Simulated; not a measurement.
# The g tensor of MnTlCl3, calculated

Aim: the g tensor that the resonance of MnTlCl3 should show and the anisotropy of its spins, with the hyperfine coupling at the magnetic ion.

Calculated with an electronic-structure code; DFT, PBE+U, plane-wave PAW, PAW set soft_2, collinear spin, scalar-relativistic.

## (1) The starting structure

The structure is cubic, space group Pm-3m (No. 221). The conventional cell has a = 5.069 Å, b = 5.069 Å, c = 5.069 Å, α = 90.00°, β = 90.00°, γ = 90.00°. Nearest to Tl lie 12 Cl at 3.58 Å. Nearest to Mn lie 6 Cl at 2.53 Å. Cl has 2 Mn at 2.53 Å nearest. Farther neighbours and most contacts between anions are not listed.

The structure is a relaxed one from the Materials Project, so its cell can be off by a few per cent.

The primitive cell that is run holds one Mn ion, whose images are parallel to it.

## (2) Ground state and spin-orbit pass

One collinear run gives the spin density, also at the nuclei; a second pass then couples the two spin channels by spin-orbit coupling for several directions of the moment, which gives orbital moments and direction energies. U = 4 eV on Mn is meant to offset the tendency of semilocal functionals to spread the spin.

The input, input.yaml:

```yaml
crystal:
  lattice:
    - [5.069273, 0.0, 0.0]
    - [0.0, 5.069273, 0.0]
    - [0.0, 0.0, 5.069273]
  atoms:
    - { symbol: Tl, position: [0.0, 0.0, 0.0] }
    - { symbol: Mn, position: [0.5, 0.5, 0.5], spin: 5.0 }
    - { symbol: Cl, position: [0.5, 0.0, 0.5] }
    - { symbol: Cl, position: [0.5, 0.5, 0.0] }
    - { symbol: Cl, position: [0.0, 0.5, 0.5] }
magnetization:
  spin_polarized: true
kpoints:
  mp_grid: { grid: [4, 4, 4] }
scf:
  lower_state_search: "off"
  occupations: { method: fermi_dirac, width: 0.01 }
hamiltonian:
  xc: pbe
  hubbard: [{ species: Mn, l: d, u_eff: 4 }]
output:
  efg:
    contact_densities: true
    quadrupole_moments_barn: { Mn: 0.33, Cl: -0.08112 }
  forces: true
  eigenstates:
    nscf_kmesh: { grid: [4, 4, 4] }
    top_band: c66
    magnetocrystalline_anisotropy:
      directions:
# [... lines on directions and stored grids left out ...]
```

Started as:

```
> dft run input.yaml --threads 2 --pin off --max-ram 5120MiB --backend cpu --events-out ev --progress --plain --runs-dir out
```

Numbers of over 12 decimals in the logs are rounded to 6 here.

The log of the run:

```text
[...]
Tl: output.efg is read without spin–orbit coupling, which moves field gradients at and beside such atoms by some per cent and up to a factor of two; PAW files take it under magnetization.noncollinear and magnetization.spin_orbit
Engine: dft, aarch64-unknown-linux-gnu
Pseudopotentials: kind: paw
Pseudopotential: Tl, paw, valence charge 13, recommended cutoff 420 eV (normal), Tl.paw
Pseudopotential: Mn, paw, valence charge 15, recommended cutoff 420 eV (normal), Mn.paw
Pseudopotential: Cl, paw, valence charge 7, recommended cutoff 420 eV (normal), Cl.paw
Functional definition: PBE
  parameter kappa = 0.804
  parameter beta = 0.066725
  exchange = pbe_x(kappa = kappa, mu = beta*pi^2/3)
  correlation = pbe_c(beta = beta)
Crystal: 5 atoms, lattice volume = 130.268 Å³
Basis set: ecut = 420 eV, 2517 PW (Γ), exchange–correlation on 72×72×72 points (8 copies of the dense FFT grid, shifted against one another)
Bands: 33, of which v1, the nominal top of the filled ones, is band 25 counted from 1 (24 counted from 0)
Symmetry: 48 space group operations
Space group: Pm-3m (ITA 221), of the structure as read, at distance tolerance 5.1e-5 Å
Magnetic group: BNS 221.92 (UNI 1594), of the structure as read, at distance tolerance 5.1e-5 Å
k-points: 10 of 64
Non-local potential: Tl, projectors of the file, l = 0: 2, l = 1: 2, l = 2: 2, l = 3: 1
Non-local potential: Mn, projectors of the file, l = 0: 3, l = 1: 2, l = 2: 3, l = 3: 1
Non-local potential: Cl, projectors of the file, l = 0: 2, l = 1: 2, l = 2: 2
PAW form: soft (Blöchl's): semilocal exchange-correlation on the pseudo side does not see the compensation charge
PAW one-centre angular grid: Tl, 590 points (default); XC on 64 Gauss nodes
PAW one-centre angular grid: Mn, 590 points (default); XC on 64 Gauss nodes
PAW one-centre angular grid: Cl, 110 points (default); XC on 64 Gauss nodes
Initial density: superposition of atomic densities (chi_scale 0.1, normalization cell, long waves kept (reshape's long-wave potential 0.03 eV rms))
Starting moments: Σ|m| = 5 μB on 1 of 5 sites
Initial wavefunctions: pseudopotential atomic-orbital guess
Functional: x = pbe(κ = 0.804, μ = 0.219515), c = pbe(β = 0.066725)
SCF iter   1: F=—  HF=-18589.210433 eV  |F-HF|=—  |Δ(HF+E_count)|=         —  Δρ=5.13e-2 (↑4.65e-2 ↓5.13e-2)  dr2=1.32e1  dr2_m=7.20e-2  M=5.000 μB ∫|m|=5.000 μB  β_m=0.30  ethr=3.10e-3  ⟨swp⟩=7.0  Hψ=2717  notcnv=0
preconditioner: auto → Resta (q_TF=auto, 2.318 Å⁻¹)  ε∞=4.4  [insulator: Δε(μ)=0.364 eV  Ē_g=11.311 eV  σ=0.010 eV  W_gap=1.00  n_scr=26 (ndim 8)  ℏωp=20.8 eV  f_vac=0.008  D(μ)=0.00/eV (n_scr^D=0)  ε∞_Penn≈4.4]
spin=Collinear: Resta preconditioning applied to the charge; magnetization (m = ρ↑ − ρ↓) channel mixes plain (no charge-response kernel on spin).
SCF iter   2: F=—  HF=-18586.572745 eV  |F-HF|=—  |Δ(HF+E_count)|=    2.64e0  Δρ=1.48e-2 (↑1.48e-2 ↓1.21e-2)  dr2=1.29e0  dr2_m=8.35e-3  M=5.000 μB ∫|m|=5.000 μB  β_m=0.30  ethr=3.10e-3  ⟨swp⟩=3.2  Hψ=1564  notcnv=0  defer=46
SCF iter   3: F=—  HF=-18586.215900 eV  |F-HF|=—  |Δ(HF+E_count)|=   3.57e-1  Δρ=6.64e-3 (↑6.64e-3 ↓6.13e-3)  dr2=2.97e-1  dr2_m=1.84e-3  M=5.000 μB ∫|m|=5.000 μB  β_m=0.30  ethr=2.63e-3  ⟨swp⟩=3.2  Hψ=1172  notcnv=0  defer=46
Mixer restart at iter 3: flushing history
spin-set hold released at iteration 3 (the charge has settled, or the pull on large starting moments outlasts its swing): the magnetisation degrees of freedom join the quasi-Newton model from the next iteration; the mixer history was flushed
SCF iter   4: F=—  HF=-18586.160992 eV  |F-HF|=—  |Δ(HF+E_count)|=   5.49e-2  Δρ=4.68e-3 (↑4.68e-3 ↓4.45e-3)  dr2=1.48e-1  dr2_m=9.57e-4  M=5.000 μB ∫|m|=5.000 μB  β_m=0.64  ethr=6.05e-4  ⟨swp⟩=2.0  Hψ=936  notcnv=0  defer=46
SCF iter   5: F=—  HF=-18586.128120 eV  |F-HF|=—  |Δ(HF+E_count)|=   3.29e-2  Δρ=1.01e-3 (↑9.87e-4 ↓1.01e-3)  dr2=6.33e-3  dr2_m=5.52e-5  M=5.000 μB ∫|m|=5.000 μB  β_m=0.82  ethr=3.01e-4  ⟨swp⟩=3.0  Hψ=1198  notcnv=0  defer=46
SCF iter   6: F=—  HF=-18586.129563 eV  |F-HF|=—  |Δ(HF+E_count)|=   1.44e-3  Δρ=5.21e-4 (↑5.21e-4 ↓2.91e-4)  dr2=8.28e-4  dr2_m=2.80e-5  M=5.000 μB ∫|m|=5.000 μB  β_m=0.79  ethr=1.29e-5  ⟨swp⟩=3.2  Hψ=1348  notcnv=0  defer=46
SCF iter   7: F=—  HF=-18586.129607 eV  |F-HF|=—  |Δ(HF+E_count)|=   4.35e-5  Δρ=3.10e-4 (↑3.10e-4 ↓1.30e-4)  dr2=1.29e-4  dr2_m=1.40e-5  M=5.000 μB ∫|m|=5.000 μB  β_m=0.74  ethr=1.69e-6  ⟨swp⟩=2.5  Hψ=1285  notcnv=0  defer=46
SCF iter   8: F=—  HF=-18586.129643 eV  |F-HF|=—  |Δ(HF+E_count)|=   3.59e-5  Δρ=7.51e-5 (↑7.51e-5 ↓5.31e-5)  dr2=1.65e-5  dr2_m=4.05e-7  M=5.000 μB ∫|m|=5.000 μB  β_m=0.87  ethr=2.62e-7  ⟨swp⟩=2.0  Hψ=1165  notcnv=0  defer=46
SCF iter   9: F=—  HF=-18586.129665 eV  |F-HF|=—  |Δ(HF+E_count)|=   2.21e-5  Δρ=1.11e-5 (↑1.11e-5 ↓9.37e-6)  dr2=5.51e-7  dr2_m=1.72e-8  M=5.000 μB ∫|m|=5.000 μB  β_m=0.94  ethr=3.37e-8  ⟨swp⟩=2.1  Hψ=952  notcnv=0  defer=46
SCF iter  10: F=-18586.129666 eV  HF=-18586.129666 eV  |F-HF|=8.66e-8  |Δ(HF+E_count)|=   1.34e-6  Δρ=4.61e-6 (↑4.61e-6 ↓3.01e-6)  dr2=7.03e-8  dr2_m=1.99e-9  M=5.000 μB ∫|m|=5.000 μB  ethr=2.04e-10  ⟨swp⟩=14.2  Hψ=4580  notcnv=0
SCF 1 converged in 10 iterations: F = -18586.129666 eV  dr2 = 7.03e-8
  greatest PAW one-centre occupation: 1.003 electrons in one spin orbital (limit 2), on the Mn atom at site 1 (counted from 0), in its partial waves of l = 1
NSCF: frozen V_eff on 10 k-points
Magnetocrystalline anisotropy: 0 of 10 k-points coupled
Magnetocrystalline anisotropy: 10 of 10 k-points coupled
WARN: output.eigenstates.magnetocrystalline_anisotropy: its error can be most of it. The directions' energies differ by 1.89e-8 eV, and taking the induced magnetisation to first order in the spin–orbit coupling leaves an estimated error of 1.33e-7 eV. Compare self-consistent runs with magnetization.spin_orbit
SCF converged after 10 iterations
Magnetization: 5.0000 μB (27.0000 up, 22.0000 down)
Absolute magnetization: 5.0005 μB (∫|ρ↑−ρ↓|, with the PAW one-centre terms)
Spin contamination: 0.0087 ħ² per cell (⟨S²⟩ above its minimum at these occupations)
Per-site moments (μB) at R_I (Å): [(0.00140194, 1.478613), (4.501572, 1.04553755625), (0.038999, 1.04553755625), (0.038999, 1.04553755625), (0.038999, 1.04553755625)]
Free energy (F): -18586.129666 eV
Harris-Foulkes:  -18586.129666 eV  (|F-HF|=8.66e-8)
Internal energy: -18586.129666 eV  (E = F + TS)
E sigma→0 (E₀):  -18586.129666 eV
Fermi energy:    5.852177 eV
[...]
--- Forces (eV/Å), atoms counted from 1 ---
  atom   1  Tl    -0.00000000    -0.00000000    -0.00000000
  atom   2  Mn     0.00000000    -0.00000000    -0.00000000
  atom   3  Cl    -0.00000000    -0.00000000    -0.00000000
  atom   4  Cl     0.00000000     0.00000000     0.00000000
  atom   5  Cl     0.00000000     0.00000000    -0.00000000
  max |Σ_I F_I| component: 2.21e-28 eV/Å
--- PAW observables at the nuclei: V_zz in 10²¹ V/m², potentials from the cell's mean, atoms counted from 1 ---
  atom   1  Tl V_zz =    -0.000000   η = 0.0000   by run symmetry: forbidden
            electrostatic potential = -17127.693781 V   contact ρ = 15284079.120170 e/Å³   contact ρ_s (e/Å³): all electrons +0.099904, valence +0.099379
  atom   2  Mn V_zz =    -0.000000   η = 0.0000   by run symmetry: forbidden   C_q = -0.0000 MHz
            electrostatic potential = -3024.875791 V   contact ρ = 87779.225786 e/Å³   contact ρ_s (e/Å³): all electrons -3.128804, valence +6.549151
  atom   3  Cl V_zz =    +9.687635   η = 0.0000   by run symmetry: allowed   C_q = -19.0020 MHz
            electrostatic potential = -1775.752279 V   contact ρ = 24094.577652 e/Å³   contact ρ_s (e/Å³): all electrons +0.935224, valence +0.940285
  atom   4  Cl V_zz =    +9.687635   η = 0.0000   by run symmetry: allowed   C_q = -19.0020 MHz
            electrostatic potential = -1775.752279 V   contact ρ = 24094.577652 e/Å³   contact ρ_s (e/Å³): all electrons +0.935224, valence +0.940285
  atom   5  Cl V_zz =    +9.687635   η = 0.0000   by run symmetry: allowed   C_q = -19.0020 MHz
            electrostatic potential = -1775.752279 V   contact ρ = 24094.577652 e/Å³   contact ρ_s (e/Å³): all electrons +0.935224, valence +0.940285
--- Band table (eV; the first three rows and the last of 20) ---
[...]
Occupation matrices written to <dir>
```

The job ended after 71 s (2 threads of Arm Neoverse V1, shared host; peak memory 0.54 GiB; 2.3 min of CPU time).

The cell carries 5.00 μB, S = 5/2 on each ion. Mn (atom 2) has 6 Cl at 2.53 Å round it and 4.50 μB in its sphere.

The spin-orbit pass, by direction of the magnetisation (its table summed over the atoms):

```tsv
direction	energy (meV)	orbital moment (μB)	on atom 2 (μB)
[1 0 0]	0.0000	0.0002	0.0005
[0 1 0]	0.0000	0.0002	0.0005
[0 0 1]	0.0000	0.0002	0.0005
[1 1 0]	0.0000	0.0002	0.0005
[1 0 1]	0.0000	0.0002	0.0005
[0 1 1]	0.0000	0.0002	0.0005
[1 1 1]	0.0000	0.0002	0.0005
```

With g(n) = 2.0023 + L(n)/S, L and S summed over the cell's ions (S = 5/2), fitted to a symmetric tensor and averaged over the point group, the principal values are:

g = 2.0024, isotropic.

The direction energies per ion, fitted to a tensor and divided by S(S − 1/2), give D = 0.

Contact couplings, A_iso = (4μ₀/3h) μB g_N μN ρ_s(0)/2S, with the ion's S:

```tsv
atom	nucleus	atoms with this value	A_iso (MHz)
2	⁵⁵Mn	1	-102.4
3	³⁵Cl	3	12.1
1	²⁰⁵Tl	1	7.8
```

The ion's own value rests on core polarisation and comes out too small in this program at this level.

## (3) Cost against result

No level is known beforehand to be right for these quantities, so U, numerical settings and the datasets are varied.

Times are on 2 threads of Arm Neoverse V1, shared host.

```tsv
run	mesh	time	moment (μB)	g₁	g₂	g₃	D (MHz)	A_iso ⁵⁵Mn (MHz)	A_iso ³⁵Cl (MHz)
PBE+U Mn 4 eV	4×4×4	71 s	5.00	2.0024	2.0024	2.0024	0	-102.4	12.1
PBE	4×4×4	70 s	5.00	2.0036	2.0036	2.0036	0	-92.9	15.2
PBE+U Mn 2 eV	4×4×4	71 s	5.00	2.0029	2.0029	2.0029	0	-98.6	13.6
PBE+U Mn 6 eV	4×4×4	70 s	5.00	2.0020	2.0020	2.0020	0	-105.0	10.8
PBE+U Mn 4 eV, 50 % more empty bands	4×4×4	71 s	5.00	2.0024	2.0024	2.0024	0	-102.4	12.1
PBE+U Mn 4 eV, JTH datasets	4×4×4	96 s	5.00	2.0021	2.0021	2.0021	0	-99.8	12.2
```

## (4) A poor choice and what it does

One setting is now spoilt on purpose, to see whether the program objects and how far the results move.

Changes to input.yaml since step 2:

```diff
@@ -18,2 +18,3 @@
   occupations: { method: fermi_dirac, width: 0.01 }
+  max_iter: 5
 hamiltonian:
```

The log of the run:

```text
[...]
Tl: output.efg is read without spin–orbit coupling, which moves field gradients at and beside such atoms by some per cent and up to a factor of two; PAW files take it under magnetization.noncollinear and magnetization.spin_orbit
[... 10 set-up lines as in the run before ...]
Crystal: 5 atoms, lattice volume = 130.268 Å³
Basis set: ecut = 420 eV, 2517 PW (Γ), exchange–correlation on 72×72×72 points (8 copies of the dense FFT grid, shifted against one another)
Bands: 33, of which v1, the nominal top of the filled ones, is band 25 counted from 1 (24 counted from 0)
[... 1 set-up line as in the run before ...]
[...]
SCF iter   4: F=—  HF=-18586.161062 eV  |F-HF|=—  |Δ(HF+E_count)|=   5.50e-2  Δρ=4.68e-3 (↑4.68e-3 ↓4.45e-3)  dr2=1.47e-1  dr2_m=9.57e-4  M=5.000 μB ∫|m|=5.000 μB  β_m=0.65  ethr=6.04e-4  ⟨swp⟩=5.1  Hψ=3953  notcnv=0
SCF iter   5: F=—  HF=-18586.128180 eV  |F-HF|=—  |Δ(HF+E_count)|=   3.29e-2  Δρ=9.90e-4 (↑9.41e-4 ↓9.90e-4)  dr2=6.25e-3  dr2_m=4.60e-5  M=5.000 μB ∫|m|=5.000 μB  β_m=0.82  ethr=3.00e-4  ⟨swp⟩=5.8  Hψ=4243  notcnv=0
Occupation matrices written to <dir>
Error: did not converge after 5 iterations: dr2 = 6.25e-3 (threshold 1.00e-7), under the density mixer `msr1`, which `scf.mixing.algorithm: auto` chose by the deck's other keys (type `scf.mixing.algorithm: msr1` to keep it); raise `scf.max_iter`, which need not help a stalled SCF, or adjust the mixing (`scf.mixing`) or, under a smearing, its width (`scf.occupations.width`, in either direction: another width is another result); this SCF holds its density and magnetisation to the symmetry operations that it keeps, and cannot end on a state that breaks one of them: if the state sought breaks one, re-run with `crystal.symmetry.detect: [rest of the remark cut]
```

Elapsed: 5 s, on 2 threads; peak memory 0.44 GiB.

The SCF did not converge, so its numbers describe nothing. The fault: the SCF is cut off. The fix: allow the SCF enough cycles.

## (5) Results

- spin: S = 5/2 on Mn (as for Mn²⁺ high-spin d⁵), 6 Cl at 2.53 Å
- g: 2.0024 (isotropic)
- D: 0
- A_iso on Mn, atom 2: -102.4 MHz (⁵⁵Mn)
- A_iso on Cl, atom 3: 12.1 MHz (³⁵Cl)
- A_iso on Tl, atom 1: 7.8 MHz (²⁰⁵Tl), unsettled: 6.2 to 19.4 over the runs

As a paramagnet of local spins, MnTlCl3 has S = 5/2 on each ion and g = 2.0024 (isotropic), with D = 0 by symmetry (PBE+U Mn 4 eV); the run puts the contact coupling on Mn at -102 MHz. The shift from the free-electron value is small, as for a half-filled shell without orbital momentum. The mean g shift is +0.001 at U = 0 eV, +0.001 at U = 2 eV, +0.000 at U = 4 eV and -0.000 at U = 6 eV. The run with 50 % more empty bands moves g by less than 0.0001. Over the levels the principal g values move by up to 0.0016. Other datasets (JTH, at their own cutoff of 1800 eV) move it by 0.0003. Orbital moments are counted in the atomic spheres alone. The contact coupling of a d ion comes from core polarisation, which the runs underestimate, at times by more than half, by the functional and perhaps by the program's treatment of the core; the orbital part of the hyperfine coupling isn't included. Contact couplings are scalar-relativistic, without spin-orbit terms, which matters on the heavy nuclei. The parallel pattern is a device, not a claim about the crystal's order. In it the couplings also hold the fields sent by neighbouring ions, which cancel in part in other patterns, so they aren't those of a dilute ion.

[Logs are printed without paths, hosts, clocks, repeated set-up lines and the standing remarks that a program may print on its own settings, such as how far it seeks lower states.]

[Hosts, paths, dates, database ids (printed as entryN), source tags and the programs' standing remarks are cut or masked in the printed files.]

[A later check with an all-electron program, on Mn²⁺ in one crystal, gave about the same coupling, so for Mn the shortfall against experiment is probably not the program's treatment of the core; other ions were not checked so.]
